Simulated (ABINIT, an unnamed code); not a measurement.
# ScGa3 (Pm-3m): phonons and their coupling to the electrons, part 4 of 6

Wanted: the coupling constant λ of ScGa3 (Pm-3m) at ambient pressure.

ABINIT 10.8.3; DFT PBEsol, scalar-relativistic, plane waves, PseudoDojo norm-conserving pseudopotentials.

So far. Step 7 (Interpolated phonon bands): All branches are real along the path. Step 8 (Sums over the zone): At 300 K the heat capacity has reached 95 % of the Dulong-Petit value. The relaxed cell has a = 4.054 Å (conventional setting).

## Step 10: Electron-phonon sums

The double-delta sum over the Fermi surface is done by tetrahedra, which need no width.

The input, eph.abi:

```
# electron-phonon driver
optdriver 7
eph_task 1
getwfk_filepath "nscfo_WFK"
getddb_filepath "all_DDB"
getdvdb_filepath "all_DVDB"
ddb_ngqpt 2 2 2
eph_intmeth 2
eph_fsewin 0.15
symdynmat 0
dipdip 0
dipquad 0
quadquad 0
ph_ngqpt 12 12 12
ph_nqshift 1
ph_qshift 0.0 0.0 0.0
ph_intmeth 1
ph_smear 3.0 meV
ph_ndivsm 8
ph_nqpath 6
ph_qpath 
    0.0 0.0 0.0
    0.0 0.5 0.0
    0.5 0.5 0.0
    0.0 0.0 0.0
    0.5 0.5 0.5
    0.0 0.5 0.0
prtphdos 0

# basis, mesh and filling
ecut 36.0
ngkpt 12 12 12
nshiftk 1
shiftk 0.0 0.0 0.0
istwfk *1
occopt 7
tsmear 0.01
nband 35
nstep 100
diemac 1000000.0
prtebands 0
prtgsr 0

# cell and atoms
acell 7.660117589 7.660117589 7.660117589
rprim 
    1.0 0.0 0.0
    0.0 1.0 0.0
    0.0 0.0 1.0
ntypat 2
znucl 21 31
natom 4
typat 1 2 2 2
xred 
    0.0 0.0 0.0
    0.0 0.5 0.5
    0.5 0.0 0.5
    0.5 0.5 0.0
pp_dirpath "./pseudo"
pseudos "Sc.upf, Ga.upf"
```

The run is started by

```sh
mrgdv merge all_DVDB dfpt_gammao_POT1 dfpt_gammao_POT4 dfpt_gammao_POT5 dfpt_qo_DS1_POT1 dfpt_qo_DS1_POT2 dfpt_qo_DS1_POT4 dfpt_qo_DS1_POT5 dfpt_qo_DS1_POT7 dfpt_qo_DS1_POT8 dfpt_qo_DS1_POT9 dfpt_qo_DS2_POT1 dfpt_qo_DS2_POT10 dfpt_qo_DS2_POT12 dfpt_qo_DS2_POT3 dfpt_qo_DS2_POT4 dfpt_qo_DS2_POT5 dfpt_qo_DS2_POT6 dfpt_qo_DS3_POT1 dfpt_qo_DS3_POT4 dfpt_qo_DS3_POT5
OMP_NUM_THREADS=1 mpirun -n 16 abinit eph.abi > eph.log
```

eph.abo, the main output file:

```text
[banners, grids, parts of the stress and lines that vanish by symmetry left out]
- input  file    -> eph.abi
- output file    -> eph.abo
- root for input  files -> ephi
- root for output files -> epho

 Symmetries : space group Pm -3 m (#221); Bravais cP (primitive cubic)
================================================================================
 Values of the parameters that define the memory need of the present run
     intxc =       0    ionmov =       0      iscf =       7    lmnmax =       6
     lnmax =       6     mgfft =      45  mpssoang =       3    mqgrid =    3001
     natom =       4  nloc_mem =       1    nspden =       1   nspinor =       1
    nsppol =       1      nsym =      48    n1xccc =    2501    ntypat =       2
    occopt =       7   xclevel =       2
-    mband =          35        mffmem =           1         mkmem =           6
       mpw =        4697          nfft =       91125          nkpt =          84
================================================================================
================================================================================

--------------------------------------------------------------------------------
------------- Echo of variables that govern the present computation ------------
--------------------------------------------------------------------------------
-
- outvars: echo of selected default values
-   iomode0 =  0 , fftalg0 =312 , wfoptalg0 =  0
-
- outvars: echo of global parameters not present in the input file
-  max_nthreads =    1
-
 -outvars: echo values of preprocessed input variables --------
            acell      7.6601175890E+00  7.6601175890E+00  7.6601175890E+00 Bohr
              amu      4.49559100E+01  6.97230000E+01
        ddb_ngqpt        2    2    2
           dipdip           0
          dipquad           0
             ecut      3.60000000E+01 Hartree
       eph_fsewin      1.50000000E-01 Hartree
-          fftalg         312
           istwfk        1    0    0    0    0    0    1    0    0    0
                         0    0    0    0    0    0    0    0    0    0
                         0    0    0    0    0    0    0    1    0    0
                         0    0    0    0    0    0    0    0    0    0
                         0    0    0    0    0    0    0    0    0    0
                       outvar_i_n : Printing only first  50 k-points.
              ixc     -116133
              kpt      0.00000000E+00  0.00000000E+00  0.00000000E+00
                       8.33333333E-02  0.00000000E+00  0.00000000E+00
                       1.66666667E-01  0.00000000E+00  0.00000000E+00
                       2.50000000E-01  0.00000000E+00  0.00000000E+00
                       [...]
                       outvar_i_n : Printing only first  50 k-points.
         kptrlatt       12    0    0      0   12    0      0    0   12
          kptrlen      9.19214111E+01
P           mkmem           6
            natom           4
            nband          35
            ngfft          45      45      45
             nkpt          84
            nstep         100
             nsym          48
           ntypat           2
              occ      2.000000  2.000000  2.000000  2.000000  2.000000  2.000000
                       2.000000  2.000000  2.000000  2.000000  2.000000  2.000000
                       2.000000  2.000000  2.000000  2.000000  2.000000  2.000000
                       2.000000  2.000000  2.000000  2.000000  2.000000  2.000000
                       [...]
                       prtocc : prtvol=0, do not print more k-points.
           occopt           7
        optdriver           7
       ph_intmeth        1
        ph_ndivsm           8
         ph_ngqpt       12   12   12
        ph_nqpath           6
         ph_smear      1.10247967E-04 Hartree
        prtebands           0
           prtgsr           0
         prtphdos           0
         quadquad           0
          spgroup         221
        symdynmat        0
           symrel      1  0  0   0  1  0   0  0  1      -1  0  0   0 -1  0   0  0 -1
                      -1  0  0   0  1  0   0  0 -1       1  0  0   0 -1  0   0  0  1
                      -1  0  0   0 -1  0   0  0  1       1  0  0   0  1  0   0  0 -1
                       1  0  0   0 -1  0   0  0 -1      -1  0  0   0  1  0   0  0  1
                       [...]
            typat      1  2  2  2
              wtk        0.00058    0.00347    0.00347    0.00347    0.00347    0.00347
                         0.00174    0.00694    0.01389    0.01389    0.01389    0.01389
                         0.00694    0.00694    0.01389    0.01389    0.01389    0.00694
                         0.00694    0.01389    0.01389    0.00694    0.00694    0.01389
                       [...]
                       outvars : Printing only first  50 k-points.
           xangst      0.0000000000E+00  0.0000000000E+00  0.0000000000E+00
                       0.0000000000E+00  2.0267798291E+00  2.0267798291E+00
                       2.0267798291E+00  0.0000000000E+00  2.0267798291E+00
                       2.0267798291E+00  2.0267798291E+00  0.0000000000E+00
            xcart      0.0000000000E+00  0.0000000000E+00  0.0000000000E+00
                       0.0000000000E+00  3.8300587945E+00  3.8300587945E+00
                       3.8300587945E+00  0.0000000000E+00  3.8300587945E+00
                       3.8300587945E+00  3.8300587945E+00  0.0000000000E+00
             xred      0.0000000000E+00  0.0000000000E+00  0.0000000000E+00
                       0.0000000000E+00  5.0000000000E-01  5.0000000000E-01
                       5.0000000000E-01  0.0000000000E+00  5.0000000000E-01
                       5.0000000000E-01  5.0000000000E-01  0.0000000000E+00
            znucl       21.00000   31.00000

================================================================================

 chkinp: Checking input parameters for consistency.

================================================================================
== DATASET  1 ==================================================================
-   mpi_nproc: 16, omp_nthreads: 1 (-1 if OMP is not activated)

--- !DatasetInfo
iteration_state: {dtset: 1, }
dimensions: {natom: 4, nkpt: 84, mband: 35, nsppol: 1, nspinor: 1, nspden: 1, mpw: 4697, }
cutoff_energies: {ecut:  36.0, pawecutdg:  -1.0, }
electrons: {nelect:   5.00000000E+01, charge:   0.00000000E+00, occopt:   7.00000000E+00, tsmear:   1.00000000E-02, }
meta: {optdriver: 7, eph_task: 1, }
...

 mkfilename: getwfk from: nscfo_WFK

 mkfilename: getddb from: all_DDB

 mkfilename: getdvdb from: all_DVDB

- Reading GS states from WFK file: nscfo_WFK
- Reading DDB from file: all_DDB
- Reading DVDB from file: all_DVDB

  ==== Info on the Cryst% object ====
 Real(R)+Recip(G) space primitive vectors, cartesian coordinates (Bohr,Bohr^-1):
 R(1)=  7.6601176  0.0000000  0.0000000  G(1)=  0.1305463  0.0000000  0.0000000
 R(2)=  0.0000000  7.6601176  0.0000000  G(2)=  0.0000000  0.1305463  0.0000000
 R(3)=  0.0000000  0.0000000  7.6601176  G(3)=  0.0000000  0.0000000  0.1305463
 Unit cell volume ucvol=  4.4947580E+02 bohr^3
 Angles (23,13,12)=  9.00000000E+01  9.00000000E+01  9.00000000E+01 degrees
 Time-reversal symmetry is present
 Reduced atomic positions [iatom, xred, symbol]:
    1)    0.0000000  0.0000000  0.0000000  Sc
    2)    0.0000000  0.5000000  0.5000000  Ga
    3)    0.5000000  0.0000000  0.5000000  Ga
    4)    0.5000000  0.5000000  0.0000000  Ga

 DDB file with 4 blocks has been read.
- Cannot find dielectric tensor and Born effective charges in DDB file: all_DDB
 Values initialized with zeros.
- Cannot find quadrupole tensor in DDB file: all_DDB
 Values initialized with zeros.
       Homogeneous q point set in the B.Z.
 Grid q points  :        8
  1)   0.00000000E+00  0.00000000E+00  0.00000000E+00
  2)   5.00000000E-01  0.00000000E+00  0.00000000E+00
  3)   0.00000000E+00  5.00000000E-01  0.00000000E+00
  4)   5.00000000E-01  5.00000000E-01  0.00000000E+00
  5)   0.00000000E+00  0.00000000E+00  5.00000000E-01
  6)   5.00000000E-01  0.00000000E+00  5.00000000E-01
  7)   0.00000000E+00  5.00000000E-01  5.00000000E-01
  8)   5.00000000E-01  5.00000000E-01  5.00000000E-01

 The interatomic forces have been obtained

--- Pseudopotential description ------------------------------------------------
- pspini: atom type   1  psp file is ./pseudo/Sc.upf

- pspini: atom type   2  psp file is ./pseudo/Ga.upf

   4.35594417E+03                                ecore*ucvol(ha*bohr**3)
--------------------------------------------------------------------------------

 Linear tetrahedron method.
 Mesh step:  10.0 (meV) with npts: 6569
 From emin: -45.2 to emax:  20.4 (eV)
 Number of k-points in the IBZ: 84
 Fermi level:   7.88962827E+00 (eV)
 Total electron DOS at Fermi level in states/eV:   1.84154019E+00
 Total number of electrons at eF:   50.0

- Writing electron DOS to file: epho_EDOS

 ==== Fermi surface info ====
 FS integration done with tetrahedron method
 Total number of k-points in the full mesh: 1728
 For spin: 1
    Number of BZ k-points close to the Fermi surface: 1728 [100.0 %]
    Maximum number of bands crossing the Fermi level: 12
    min band: 21
    Max band: 32

 q-point =    0.000000E+00    0.000000E+00    0.000000E+00
 Mode number    Frequency (Ha)  Linewidth (Ha)  Lambda(q,n)
    1        0.000000E+00    0.000000E+00    0.000000E+00
    2        0.000000E+00    0.000000E+00    0.000000E+00
    3        0.000000E+00    0.000000E+00    0.000000E+00
    4        6.110275E-04    2.343877E-08    3.987783E-04
    5        6.110275E-04    2.343877E-08    3.987783E-04
    6        6.110275E-04    2.343877E-08    3.987783E-04
    7        6.134582E-04    4.427923E-08    7.473919E-04
    8        6.134582E-04    4.427923E-08    7.473919E-04
    9        6.134582E-04    4.427923E-08    7.473919E-04
   10        1.162166E-03    6.403599E-09    3.011663E-05
   11        1.162166E-03    6.403599E-09    3.011663E-05
   12        1.162166E-03    6.403598E-09    3.011663E-05

 q-point =    5.000000E-01    0.000000E+00    0.000000E+00
 Mode number    Frequency (Ha)  Linewidth (Ha)  Lambda(q,n)
    1        4.450087E-04    7.073857E-07    2.269016E-02
    2        4.450087E-04    6.989680E-07    2.242015E-02
[...]
q-point =    5.000000E-01    5.000000E-01    0.000000E+00
 Mode number    Frequency (Ha)  Linewidth (Ha)  Lambda(q,n)
[...]
q-point =    5.000000E-01    5.000000E-01    5.000000E-01
 Mode number    Frequency (Ha)  Linewidth (Ha)  Lambda(q,n)
[...]
6        5.655981E-04    2.212524E-07    4.393295E-03
    7        5.655981E-04    2.214113E-07    4.396450E-03
    8        5.655981E-04    2.215698E-07    4.399596E-03
    9        7.712177E-04    4.309927E-06    4.602927E-02
   10        1.177458E-03    5.791476E-06    2.653486E-02
   11        1.177458E-03    5.775323E-06    2.646085E-02
   12        1.177458E-03    5.759167E-06    2.638683E-02

 lambda=   0.5054

== END DATASET(S) ==============================================================
================================================================================

 -outvars: echo values of variables after computation
            acell      7.6601175890E+00  7.6601175890E+00  7.6601175890E+00 Bohr
           etotal      0.0000000000E+00
            fcart      0.0000000000E+00  0.0000000000E+00  0.0000000000E+00
           strten      0.0000000000E+00  0.0000000000E+00  0.0000000000E+00
================================================================================
```

Read from the output:

| Property | Result |
| --- | --- |
| electron-phonon coupling constant | 0.5054 |
| density of states at the Fermi level | 1.842 states/eV/cell |
| logarithmic mean frequency weighted by the coupling | 224.2 K |

Couplings of single modes at the solved wavevectors; frequencies and widths converted from Hartree. Mode couplings, the first 40 of 45 rows:

```tsv
q (fractions)	mode	frequency (cm⁻¹)	lambda	linewidth (GHz)
0 0 0	4	134.1	4.00e-4	0.15
0 0 0	5	134.1	4.00e-4	0.15
0 0 0	6	134.1	4.00e-4	0.15
0 0 0	7	134.6	7.00e-4	0.29
0 0 0	8	134.6	7.00e-4	0.29
0 0 0	9	134.6	7.00e-4	0.29
0 0 0	10	255.1	0	0.04
0 0 0	11	255.1	0	0.04
0 0 0	12	255.1	0	0.04
0.5 0 0	1	97.7	0.0227	4.65
0.5 0 0	2	97.7	0.0224	4.6
0.5 0 0	3	104.5	0.0332	7.8
0.5 0 0	4	104.5	0.0327	7.68
0.5 0 0	5	130.5	0.0386	14.15
0.5 0 0	6	151.8	0.088	43.63
0.5 0 0	7	158.5	0.0259	13.98
0.5 0 0	8	158.5	0.0269	14.55
0.5 0 0	9	159.2	0.0489	26.66
0.5 0 0	10	209.1	0.2004	188.3
0.5 0 0	11	240.9	0.0247	30.87
0.5 0 0	12	240.9	0.0241	30.02
0.5 0.5 0	1	82.7	0.0089	1.31
0.5 0.5 0	2	119.9	0.0063	1.96
0.5 0.5 0	3	125.3	0.0084	2.83
0.5 0.5 0	4	126	0.0093	3.16
0.5 0.5 0	5	126	0.0093	3.17
0.5 0.5 0	6	143.3	0.0472	20.83
0.5 0.5 0	7	143.3	0.0498	21.99
0.5 0.5 0	8	146.5	0.2837	131
0.5 0.5 0	9	184	0.0975	70.97
0.5 0.5 0	10	221.2	0.0265	27.9
0.5 0.5 0	11	240.3	0.0467	57.95
0.5 0.5 0	12	240.3	0.0467	57.96
0.5 0.5 0.5	1	58.2	0.0995	7.25
0.5 0.5 0.5	2	58.2	0.0993	7.23
0.5 0.5 0.5	3	123.6	0.0052	1.7
0.5 0.5 0.5	4	123.6	0.0052	1.72
0.5 0.5 0.5	5	123.6	0.0053	1.74
0.5 0.5 0.5	6	124.1	0.0044	1.46
0.5 0.5 0.5	7	124.1	0.0044	1.46
```

The run also writes an interpolated α²F; it is smeared by 3 meV, which distorts soft spectra, and is not used here.

λ sums to 0.51 on the q mesh, where the acoustic modes at Γ count as zero; the strongest single coupling, 0.28, is that of mode 8 at q = (0.5 0.5 0) (the Gaussian sums give totals of 0.36 and 0.32).

(Part 4 of 6 ends here.)

[Host names and launcher messages were left out of these logs when they were recorded.]

[Logs are printed without paths, hosts, clocks, repeated set-up lines and the standing remarks that a program may print on its own settings, such as how far it seeks lower states.]

[Hosts, paths, dates, database ids (printed as entryN), source tags and the programs' standing remarks are cut or masked in the printed files.]
